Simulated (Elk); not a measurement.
**Optical spectrum of CdF2, level by level**

Aim: to see which settings the spectrum of CdF2 depends on, and what each costs.

Main program and level: Elk 11.2.3 (patched build); DFT, LDA, all-electron APW+lo, Dirac cores, scalar-relativistic bands, independent-particle optical response without local fields.

This is a report of a sequence of runs, with most program output left out.

### 1. The starting structure

The structure is cubic, space group Fm-3m (No. 225). Conventional cell: a = 5.388 Å, b = 5.388 Å, c = 5.388 Å, α = 90.00°, β = 90.00°, γ = 90.00°. Cd has 8 F at 2.33 Å nearest. Nearest to F lie 4 Cd at 2.33 Å. Farther neighbours and most contacts between anions are not listed.

### 2. Ground state

First the ground state: is it a metal or has it a gap?

This step: DFT, LDA, all-electron APW+lo, Dirac cores, scalar-relativistic bands, ground state (Elk 11.2.3 (patched build)).

elk.in

```
tasks
  0
  120

xctype
  3

nempty
  9

lorbcnd
  .true.

rgkmax
  7.0

swidth
  0.0018375

maxscl
  100

epsengy
  1e-05

sppath
  './'

avec
  0.000000000000 5.090922179742 5.090922179742
  5.090922179742 0.000000000000 5.090922179742
  5.090922179742 5.090922179742 0.000000000000

atoms
  2
  'Cd.in'
  1
  0.000000000000 0.000000000000 0.000000000000   0.000 0.000 0.000
  'F.in'
  2
  0.750000000000 0.750000000000 0.750000000000   0.000 0.000 0.000
  0.250000000000 0.250000000000 0.250000000000   0.000 0.000 0.000

ngridk
  8 8 8
```

Run with:

```sh
$ OMP_NUM_THREADS=4 elk
```

Wall time 7.8 s (4 threads of Arm Neoverse V1, shared host); peak memory 0.09 GiB.

Numbers from this step:

| Item | Value |
| --- | --- |
| total energy | -5790 Ha |
| Fermi energy | 0.8564 eV |
| DOS at the Fermi level | 2.00e-9 states/eV/cell |
| gap on the k-mesh | 2.799 eV |
| direct gap on the mesh | 3.273 eV |

There is a gap, 2.80 eV on this mesh (points off the mesh can give less), so no carriers' term is needed.

### 3. Independent particles

With the density converged, the vertical transitions are summed over the zone.

This step: DFT, LDA, all-electron APW+lo, Dirac cores, scalar-relativistic bands, independent-particle optical response without local fields (Elk 11.2.3 (patched build)).

elk.in, as its differences from that of step 2:

```diff
@@ -1,4 +1,6 @@
 tasks
-  0
-  120
+  121
+
+optcomp
+  1 1
 
@@ -17,9 +19,7 @@
 swidth
-  0.0018375
+  0.0055124
 
-maxscl
-  100
-
-epsengy
-  1e-05
+wplot
+  400 100 0
+  0.0 0.58799
```

Run with:

```sh
$ OMP_NUM_THREADS=4 elk
```

It took 1 s on 4 threads; peak memory 0.04 GiB.

Read-outs, printed or worked out from the files:

| Item | Value |
| --- | --- |
| electronic dielectric constant ε∞, mean over x, y and z (by symmetry where fewer were run) | 2.902 |

The Im ε, E ∥ x has structure finer than the step of the table below, so its rows give means over 0.5 eV, whole bins alone (the curve runs from 0 to 16.0 eV). Peaks (eV: height): 4.92: 1.41, 6.12: 1.67, 6.96: 1.75, 9.76: 2.67, 12.16: 2.45, 13.44: 2.79.

Sum at mesh points, not converged in k; values under the direct gap are tails of Lorentzian lines. Table of Im ε, E ∥ x by photon energy; means over each step:

```csv
photon energy (eV),"Im ε, E ∥ x"
0.5,0.00416
1.0,0.00873
1.5,0.0143
2.0,0.0220
2.5,0.0345
3.0,0.0615
3.5,0.202
4.0,0.611
4.5,0.989
5.0,1.32
5.5,1.09
6.0,1.50
6.5,1.23
7.0,1.51
7.5,1.20
8.0,1.15
8.5,1.27
9.0,1.38
9.5,2.09
10.0,2.57
10.5,1.86
11.0,1.18
11.5,1.49
12.0,2.31
12.5,1.68
13.0,2.42
13.5,2.66
14.0,2.41
14.5,2.05
15.0,1.50
15.5,1.10
```

### 4. RPA with local fields

The induced potential is part of this response.

This step: DFT, LDA, all-electron APW+lo, Dirac cores, scalar-relativistic bands, RPA, optical limit (Elk 11.2.3 (patched build)).

elk.in, as its differences from that of step 3:

```diff
@@ -1,3 +1,9 @@
 tasks
-  121
+  320
+
+fxctype
+  1
+
+gmaxrf
+  2.0
```

Run with:

```sh
$ OMP_NUM_THREADS=4 elk
```

The job ended after 79 s (4 threads; peak memory 0.07 GiB; 5.1 min of CPU time).

This step gave:

| Quantity | Value |
| --- | --- |
| electronic dielectric constant ε∞, mean over x, y and z (by symmetry where fewer were run) | 2.825 |

The runs together. Im ε against photon energy; read off at these points:

```csv
photon energy (eV),base run,RPA with local fields
0.00,0,-
0.50,0.00414,0.00412
1.00,0.00869,0.00866
1.50,0.0142,0.0142
2.00,0.0218,0.0218
2.50,0.0340,0.0340
3.00,0.0593,0.0593
3.50,0.163,0.163
4.00,0.722,0.726
4.50,1.16,1.16
5.00,1.33,1.34
5.50,1.02,1.04
6.00,1.51,1.52
6.50,1.12,1.14
7.00,1.72,1.75
7.50,1.11,1.12
8.00,1.04,1.04
8.50,1.21,1.20
9.00,1.31,1.35
9.50,2.13,2.20
9.76,2.67,2.70
10.00,2.47,2.46
10.50,1.84,1.86
11.00,1.16,1.15
11.50,1.30,1.24
12.00,2.32,2.18
12.16,2.45,2.35
12.50,1.41,1.25
13.00,2.50,2.11
13.44,2.79,2.46
13.50,2.73,2.41
14.00,2.48,2.21
14.50,2.28,1.99
15.00,1.48,1.35
15.50,1.07,0.977
```

ε∞ goes from 2.90 to 2.82, at 9.9 times the base run's time with the bands' step included (this step alone took 79 s, against 1 s).

The most distinct maxima of the Im ε (base run) lie at 6.12, 6.96, 9.76, 12.16 and 13.44 eV, the highest at 13.4 eV. 

### 5. Bootstrap kernel

A long-range kernel whose strength is iterated with ε.

This step: DFT, LDA, all-electron APW+lo, Dirac cores, scalar-relativistic bands, linear-response TDDFT with the bootstrap kernel, optical limit (Elk 11.2.3 (patched build)).

elk.in, as its differences from that of step 4:

```diff
@@ -4,3 +4,3 @@
 fxctype
-  1
+  210
```

Run with:

```sh
$ OMP_NUM_THREADS=4 elk
```

Run time: 79 s. Hardware: 4 threads; peak memory 0.07 GiB; 5.1 min of CPU time.

Read-outs, printed or worked out from the files:

| Item | Value |
| --- | --- |
| electronic dielectric constant ε∞, mean over x, y and z (by symmetry where fewer were run) | 3.481 |

The Im ε has structure finer than the step of the table below, so its rows give means over 0.5 eV, whole bins alone (the curve runs from 0.0400 to 16.0 eV). Peaks (eV: height): RPA with local fields 4.92: 1.42, 6.12: 1.69, 6.96: 1.78, 9.76: 2.70, 12.16: 2.35, 13.44: 2.46; bootstrap kernel 4.52: 3.07, 6.04: 2.88, 6.92: 2.81, 8.76: 2.55, 9.68: 3.64, 11.76: 2.71, 13.40: 2.51.

The runs together. Im ε against photon energy; means over each step:

```csv
photon energy (eV),RPA with local fields,bootstrap kernel
0.5,0.00414,0.00767
1.0,0.00870,0.0163
1.5,0.0143,0.0271
2.0,0.0220,0.0428
2.5,0.0345,0.0698
3.0,0.0616,0.134
3.5,0.202,0.515
4.0,0.614,1.47
4.5,0.993,2.44
5.0,1.34,2.59
5.5,1.11,2.00
6.0,1.52,2.71
6.5,1.25,1.92
7.0,1.53,2.35
7.5,1.22,1.82
8.0,1.15,1.73
8.5,1.26,2.11
9.0,1.42,2.29
9.5,2.14,3.40
10.0,2.59,2.89
10.5,1.89,1.77
11.0,1.16,1.35
11.5,1.41,1.95
12.0,2.18,2.50
12.5,1.50,1.71
13.0,2.06,2.43
13.5,2.34,2.32
14.0,2.13,1.83
14.5,1.80,1.52
15.0,1.34,1.11
15.5,0.990,0.864
```

Against “RPA with local fields”: ε∞ goes from 2.82 to 3.48, at about the same cost with the bands' step included (this step alone took 79 s, against 79 s).

### 6. Ground state with PBE

The potential changes, so the ground state is converged anew from the last density.

This step: DFT, PBE, all-electron APW+lo, Dirac cores, scalar-relativistic bands, ground state (Elk 11.2.3 (patched build)).

elk.in, as its differences from that of step 5:

```diff
@@ -1,15 +1,7 @@
 tasks
-  320
-
-fxctype
-  210
-
-gmaxrf
-  2.0
-
-optcomp
-  1 1
+  1
+  120
 
 xctype
-  3
+  20
 
@@ -25,7 +17,9 @@
 swidth
-  0.0055124
+  0.0018375
 
-wplot
-  400 100 0
-  0.0 0.58799
+maxscl
+  100
+
+epsengy
+  1e-05
```

Run with:

```sh
$ OMP_NUM_THREADS=4 elk
```

Run time: 9.2 s. Hardware: 4 threads; peak memory 0.09 GiB; 27 s of CPU time.

Numbers from this step:

```
total energy           : -5796 Ha
Fermi energy           : 1.242 eV
gap on the k-mesh      : 3.104 eV
direct gap on the mesh : 3.596 eV
```

With PBE the gap on the mesh is 3.10 eV, against 2.80 eV in the first ground state.

### 7. Functional PBE

Another local or semilocal functional on the same cell shows how much of the result is the choice of functional.

This step: DFT, PBE, all-electron APW+lo, Dirac cores, scalar-relativistic bands, independent-particle optical response without local fields (Elk 11.2.3 (patched build)).

elk.in, as its differences from that of step 6:

```diff
@@ -1,4 +1,6 @@
 tasks
-  1
-  120
+  121
+
+optcomp
+  1 1
 
@@ -17,9 +19,7 @@
 swidth
-  0.0018375
+  0.0055124
 
-maxscl
-  100
-
-epsengy
-  1e-05
+wplot
+  400 100 0
+  0.0 0.58799
```

Run with:

```sh
$ OMP_NUM_THREADS=4 elk
```

Run time: 1.1 s. Hardware: 4 threads; peak memory 0.04 GiB.

Numbers from this step:

- electronic dielectric constant ε∞, mean over x, y and z (by symmetry where fewer were run): 2.764

The Im ε has structure finer than the step of the table below, so its rows give means over 0.5 eV, whole bins alone (the curve runs from 0 to 16.0 eV). Peaks (eV: height): base run 4.92: 1.41, 6.12: 1.67, 6.96: 1.75, 9.76: 2.67, 12.16: 2.45, 13.44: 2.79; functional PBE 6.32: 1.56, 7.20: 1.68, 8.04: 1.38, 9.04: 1.48, 10.44: 2.58, 12.48: 2.37, 13.84: 2.60.

The runs together. Im ε against photon energy; means over each step:

```csv
photon energy (eV),base run,functional PBE
0.5,0.00416,0.00340
1.0,0.00873,0.00710
1.5,0.0143,0.0115
2.0,0.0220,0.0172
2.5,0.0345,0.0257
3.0,0.0615,0.0411
3.5,0.202,0.0834
4.0,0.611,0.397
4.5,0.989,0.623
5.0,1.32,1.17
5.5,1.09,1.19
6.0,1.50,1.11
6.5,1.23,1.40
7.0,1.51,1.25
7.5,1.20,1.25
8.0,1.15,1.21
8.5,1.27,1.09
9.0,1.38,1.32
9.5,2.09,1.35
10.0,2.57,2.09
10.5,1.86,2.39
11.0,1.18,1.43
11.5,1.49,1.16
12.0,2.31,1.62
12.5,1.68,2.08
13.0,2.42,1.69
13.5,2.66,2.29
14.0,2.41,2.53
14.5,2.05,2.16
15.0,1.50,1.92
15.5,1.10,1.32
```

ε∞ goes from 2.90 to 2.76, at about the same cost with the bands' step included (this step alone took 1.1 s, against 1 s).

### 8. Ground state with TB-mBJ

This step: DFT, mBJ, all-electron APW+lo, Dirac cores, scalar-relativistic bands, ground state (Elk 11.2.3 (patched build)).

elk.in, as its differences from that of step 7:

```diff
@@ -1,9 +1,10 @@
 tasks
-  121
-
-optcomp
-  1 1
+  1
+  120
 
 xctype
-  20
+  100 208 12
+
+metagga
+  .true.
 
@@ -19,7 +20,9 @@
 swidth
-  0.0055124
+  0.0018375
 
-wplot
-  400 100 0
-  0.0 0.58799
+maxscl
+  100
+
+epsengy
+  1e-05
```

Run with:

```sh
$ OMP_NUM_THREADS=4 elk
```

It took 59 s on 4 threads; peak memory 0.22 GiB.

This step gave:

| Quantity | Value |
| --- | --- |
| Fermi energy | 3.096 eV |
| gap on the k-mesh | 6.903 eV |
| direct gap on the mesh | 7.378 eV |

With TB-mBJ the gap on the mesh is 6.90 eV, against 2.80 eV in the first ground state.

### 9. Functional TB-mBJ

The TB-mBJ potential is a meta-GGA potential fitted to gaps; it has no energy functional, so it serves for bands and spectra only.

This step: DFT, mBJ, all-electron APW+lo, Dirac cores, scalar-relativistic bands, independent-particle optical response without local fields (Elk 11.2.3 (patched build)).

elk.in, as its differences from that of step 8:

```diff
@@ -1,4 +1,6 @@
 tasks
-  1
-  120
+  121
+
+optcomp
+  1 1
 
@@ -20,9 +22,7 @@
 swidth
-  0.0018375
+  0.0055124
 
-maxscl
-  100
-
-epsengy
-  1e-05
+wplot
+  400 100 0
+  0.0 0.58799
```

Run with:

```sh
$ OMP_NUM_THREADS=4 elk
```

The job ended after 1.2 s (4 threads; peak memory 0.05 GiB; 4.7 s of CPU time).

Numbers from this step:

- electronic dielectric constant ε∞, mean over x, y and z (by symmetry where fewer were run): 1.903

TB-mBJ gaps from this build of Elk lie 0.1 to 0.25 eV off published all-electron values in test cases.

The Im ε has structure finer than the step of the table below, so its rows give means over 0.5 eV, whole bins alone (the curve runs from 0 to 16.0 eV). Peaks (eV: height): base run 4.92: 1.41, 6.12: 1.67, 6.96: 1.75, 9.76: 2.67, 12.16: 2.45, 13.44: 2.79; functional TB-mBJ 8.64: 0.616, 9.48: 0.931, 10.60: 0.815, 11.56: 0.815, 14.04: 1.24.

The runs together. Table of Im ε by photon energy; means over each step:

```csv
photon energy (eV),base run,functional TB-mBJ
0.5,0.00416,5.7e-4
1.0,0.00873,0.00114
1.5,0.0143,0.00175
2.0,0.0220,0.00240
2.5,0.0345,0.00311
3.0,0.0615,0.00392
3.5,0.202,0.00485
4.0,0.611,0.00596
4.5,0.989,0.00733
5.0,1.32,0.00912
5.5,1.09,0.0116
6.0,1.50,0.0152
6.5,1.23,0.0215
7.0,1.51,0.0360
7.5,1.20,0.122
8.0,1.15,0.315
8.5,1.27,0.565
9.0,1.38,0.527
9.5,2.09,0.721
10.0,2.57,0.667
10.5,1.86,0.756
11.0,1.18,0.708
11.5,1.49,0.765
12.0,2.31,0.732
12.5,1.68,0.675
13.0,2.42,0.596
13.5,2.66,0.794
14.0,2.41,1.13
14.5,2.05,1.11
15.0,1.50,0.828
15.5,1.10,0.890
```

ε∞ goes from 2.90 to 1.90, at 6.8 times the base run's time with the bands' step included (this step alone took 1.2 s, against 1 s).

### 10. RPA with local fields, TB-mBJ

Local fields let the induced charge screen the field inside the cell, which as a rule lowers ε, most along directions where the density is uneven.

This step: DFT, mBJ, all-electron APW+lo, Dirac cores, scalar-relativistic bands, RPA, optical limit (Elk 11.2.3 (patched build)).

elk.in, as its differences from that of step 9:

```diff
@@ -1,3 +1,9 @@
 tasks
-  121
+  320
+
+fxctype
+  1
+
+gmaxrf
+  2.0
```

Run with:

```sh
$ OMP_NUM_THREADS=4 elk
```

Elapsed: 2.5 min, on 4 threads; peak memory 0.13 GiB; 9.7 min of CPU time.

Numbers from this step:

```
electronic dielectric constant ε∞, mean over x, y and z (by symmetry where fewer were run) : 1.846
```

TB-mBJ gaps from this build of Elk lie 0.1 to 0.25 eV off published all-electron values in test cases.

The runs together. Im ε against photon energy; read off at these points:

```csv
photon energy (eV),functional TB-mBJ,"RPA with local fields, TB-mBJ"
0.00,0,-
0.50,5.7e-4,5.5e-4
1.00,0.00114,0.00110
1.50,0.00175,0.00169
2.00,0.00240,0.00232
2.50,0.00311,0.00301
3.00,0.00391,0.00379
3.50,0.00484,0.00469
4.00,0.00595,0.00578
4.50,0.00732,0.00713
5.00,0.00909,0.00888
5.50,0.0115,0.0113
6.00,0.0151,0.0149
6.50,0.0213,0.0210
7.00,0.0347,0.0345
7.50,0.0991,0.0990
8.00,0.254,0.255
8.50,0.567,0.570
8.64,0.616,0.620
9.00,0.525,0.529
9.50,0.922,0.929
10.00,0.683,0.690
10.50,0.770,0.774
10.60,0.815,0.821
11.00,0.696,0.694
11.50,0.786,0.777
11.56,0.815,0.809
12.00,0.716,0.721
12.50,0.653,0.667
13.00,0.577,0.607
13.50,0.914,0.936
14.00,1.24,1.20
14.50,1.15,1.10
15.00,0.828,0.792
15.50,0.849,0.772
```

Against “functional TB-mBJ”: ε∞ goes from 1.90 to 1.85, at 3.4 times that run's time with the bands' step included (this step alone took 2.5 min, against 1.2 s).

### 11. Bootstrap kernel, TB-mBJ

The bootstrap kernel takes its long-range strength from the dielectric function itself, with no typed parameter.

This step: DFT, mBJ, all-electron APW+lo, Dirac cores, scalar-relativistic bands, linear-response TDDFT with the bootstrap kernel, optical limit (Elk 11.2.3 (patched build)).

elk.in, as its differences from that of step 10:

```diff
@@ -4,3 +4,3 @@
 fxctype
-  1
+  210
```

Run with:

```sh
$ OMP_NUM_THREADS=4 elk
```

Wall time 2.5 min (4 threads); peak memory 0.13 GiB.

Read-outs, printed or worked out from the files:

| Property | Result |
| --- | --- |
| electronic dielectric constant ε∞, mean over x, y and z (by symmetry where fewer were run) | 2.355 |

TB-mBJ gaps from this build of Elk lie 0.1 to 0.25 eV off published all-electron values in test cases.

The Im ε has structure finer than the step of the table below, so its rows give means over 0.5 eV, whole bins alone (the curve runs from 0.0400 to 16.0 eV). Peaks (eV: height): RPA with local fields, TB-mBJ 8.64: 0.620, 9.48: 0.936, 10.60: 0.821, 11.56: 0.809, 14.04: 1.20; bootstrap kernel, TB-mBJ 8.20: 2.72, 9.36: 2.92, 13.44: 2.20, 13.84: 2.16, 15.60: 1.72.

The runs together. The Im ε by photon energy; means over each step:

```csv
photon energy (eV),"RPA with local fields, TB-mBJ","bootstrap kernel, TB-mBJ"
0.5,5.5e-4,0.00138
1.0,0.00110,0.00280
1.5,0.00169,0.00430
2.0,0.00232,0.00596
2.5,0.00301,0.00784
3.0,0.00379,0.0100
3.5,0.00470,0.0127
4.0,0.00579,0.0160
4.5,0.00714,0.0204
5.0,0.00891,0.0265
5.5,0.0113,0.0356
6.0,0.0150,0.0506
6.5,0.0213,0.0797
7.0,0.0358,0.160
7.5,0.122,0.763
8.0,0.316,1.94
8.5,0.568,2.36
9.0,0.530,1.79
9.5,0.726,2.15
10.0,0.673,1.74
10.5,0.761,1.71
11.0,0.709,1.59
11.5,0.762,1.52
12.0,0.734,1.38
12.5,0.694,1.32
13.0,0.629,1.26
13.5,0.808,1.90
14.0,1.10,1.86
14.5,1.07,1.35
15.0,0.791,1.12
15.5,0.815,1.48
```

Against “RPA with local fields, TB-mBJ”: ε∞ goes from 1.85 to 2.36, at about the same cost with the bands' step included (this step alone took 2.5 min, against 2.5 min).

### 12. Ground state with TB-mBJ and spin-orbit coupling

This step: DFT, mBJ, all-electron APW+lo, Dirac cores, scalar-relativistic bands with second-variational spin-orbit coupling, ground state (Elk 11.2.3 (patched build)).

elk.in, as its differences from that of step 11:

```diff
@@ -1,12 +1,4 @@
 tasks
-  320
-
-fxctype
-  210
-
-gmaxrf
-  2.0
-
-optcomp
-  1 1
+  1
+  120
 
@@ -27,8 +19,16 @@
 
+spinorb
+  .true.
+
+cmagz
+  .true.
+
 swidth
-  0.0055124
+  0.0018375
 
-wplot
-  400 100 0
-  0.0 0.58799
+maxscl
+  100
+
+epsengy
+  1e-05
```

Run with:

```sh
$ OMP_NUM_THREADS=4 elk
```

The job ended after 49 s (4 threads; peak memory 0.61 GiB).

Numbers from this step:

| Item | Value |
| --- | --- |
| Fermi energy | 3.104 eV |
| gap on the k-mesh | 6.898 eV |
| direct gap on the mesh | 7.302 eV |
| total moment | -5.67e-23 μB |

With TB-mBJ and spin-orbit coupling the gap on the mesh is 6.90 eV, against 2.80 eV in the first ground state.

### 13. Spin-orbit coupling, TB-mBJ

Spin-orbit coupling splits p, d and f bands, most on heavy atoms, and doubles the states to solve for.

This step: DFT, mBJ, all-electron APW+lo, Dirac cores, scalar-relativistic bands with second-variational spin-orbit coupling, independent-particle optical response without local fields (Elk 11.2.3 (patched build)).

elk.in, as its differences from that of step 12:

```diff
@@ -1,4 +1,6 @@
 tasks
-  1
-  120
+  121
+
+optcomp
+  1 1
 
@@ -26,9 +28,7 @@
 swidth
-  0.0018375
+  0.0055124
 
-maxscl
-  100
-
-epsengy
-  1e-05
+wplot
+  400 100 0
+  0.0 0.58799
```

Run with:

```sh
$ OMP_NUM_THREADS=4 elk
```

Wall time 3.6 s (4 threads); peak memory 0.05 GiB.

Read-outs, printed or worked out from the files:

| Property | Result |
| --- | --- |
| electronic dielectric constant ε∞, mean over x, y and z (by symmetry where fewer were run) | 1.903 |

TB-mBJ gaps from this build of Elk lie 0.1 to 0.25 eV off published all-electron values in test cases.

The Im ε has structure finer than the step of the table below, so its rows give means over 0.5 eV, whole bins alone (the curve runs from 0 to 16.0 eV). Peaks (eV: height): functional TB-mBJ 8.64: 0.616, 9.48: 0.931, 10.60: 0.815, 11.56: 0.815, 14.04: 1.24; spin-orbit coupling, TB-mBJ 8.76: 0.607, 9.48: 0.916, 10.60: 0.810, 11.56: 0.809, 14.00: 1.24.

The runs together. The Im ε by photon energy; means over each step:

```csv
photon energy (eV),functional TB-mBJ,"spin-orbit coupling, TB-mBJ"
0.5,5.7e-4,5.7e-4
1.0,0.00114,0.00115
1.5,0.00175,0.00175
2.0,0.00240,0.00240
2.5,0.00311,0.00311
3.0,0.00392,0.00392
3.5,0.00485,0.00485
4.0,0.00596,0.00596
4.5,0.00733,0.00734
5.0,0.00912,0.00913
5.5,0.0116,0.0116
6.0,0.0152,0.0153
6.5,0.0215,0.0216
7.0,0.0360,0.0362
7.5,0.122,0.124
8.0,0.315,0.315
8.5,0.565,0.564
9.0,0.527,0.527
9.5,0.721,0.722
10.0,0.667,0.665
10.5,0.756,0.757
11.0,0.708,0.708
11.5,0.765,0.765
12.0,0.732,0.734
12.5,0.675,0.675
13.0,0.596,0.599
13.5,0.794,0.797
14.0,1.13,1.14
14.5,1.11,1.11
15.0,0.828,0.831
15.5,0.890,0.885
```

Against “functional TB-mBJ”: ε∞ stays at 1.90, at about the same cost with the bands' step included (this step alone took 3.6 s, against 1.2 s).

### 14. The ladder

Times include the step that made the bands; memory is that of the last step alone.

Times are for 4 threads of Arm Neoverse V1, shared host. The series side by side:

```csv
no.,run,"electronic dielectric constant ε∞, mean over x, y and z (by symmetry where fewer were run)",time,memory (GiB)
1,independent particles,2.902,8.8 s,0.04
2,RPA with local fields,2.825,87 s,0.07
3,bootstrap kernel,3.481,87 s,0.07
4,functional PBE,2.764,10 s,0.04
5,functional TB-mBJ,1.903,60 s,0.05
6,"RPA with local fields, TB-mBJ",1.846,3.4 min,0.13
7,"bootstrap kernel, TB-mBJ",2.355,3.5 min,0.13
8,"spin-orbit coupling, TB-mBJ",1.903,53 s,0.05
```

### 15. Outcome

```yaml
electronic_dielectric_constant_eps_infinity_mean_over_x_y_and_z_by_symmetry_where_fewer_were_run_independent_particles: 2.90
```

In words: ε∞ moves most in “RPA with local fields, TB-mBJ” (-36 %), “functional TB-mBJ” (-34 %) and “bootstrap kernel, local fields included” (+20 %). It changes by under 1 % in “spin-orbit coupling, TB-mBJ, against functional TB-mBJ”. On the mesh the gap is 2.80 eV and the least direct gap 3.27 eV, so on this mesh the band edges lie at different points. With PBE the gap on the mesh is 3.10 eV, against 2.80 eV in the first ground state. With TB-mBJ the gap on the mesh is 6.90 eV, against 2.80 eV in the first ground state. With TB-mBJ and spin-orbit coupling the gap on the mesh is 6.90 eV, against 2.80 eV in the first ground state. Across the runs of step 14 the electronic dielectric constant ε∞, mean over x, y and z (by symmetry where fewer were run) runs from 1.85 (RPA with local fields, TB-mBJ) to 3.48 (bootstrap kernel), while the wall time spans a factor of 24. In the base spectrum excitons and phonon-assisted transitions are missing, and so are local fields; LDA gaps are as a rule too small, which pulls the onset down and ε∞ up. Long-range and bootstrap kernels model the attraction of electron and hole only roughly. In the base run the sum runs over mesh points 0.25 Å⁻¹ apart with no interpolation, so peaks are partly noise of the mesh and static values carry its error.

[Machine, clock and banner lines and Python warnings are left out of the logs.]

[Logs are printed without paths, hosts, clocks, repeated set-up lines and the standing remarks that a program may print on its own settings, such as how far it seeks lower states.]

[Hosts, paths, dates, database ids (printed as entryN), source tags and the programs' standing remarks are cut or masked in the printed files.]
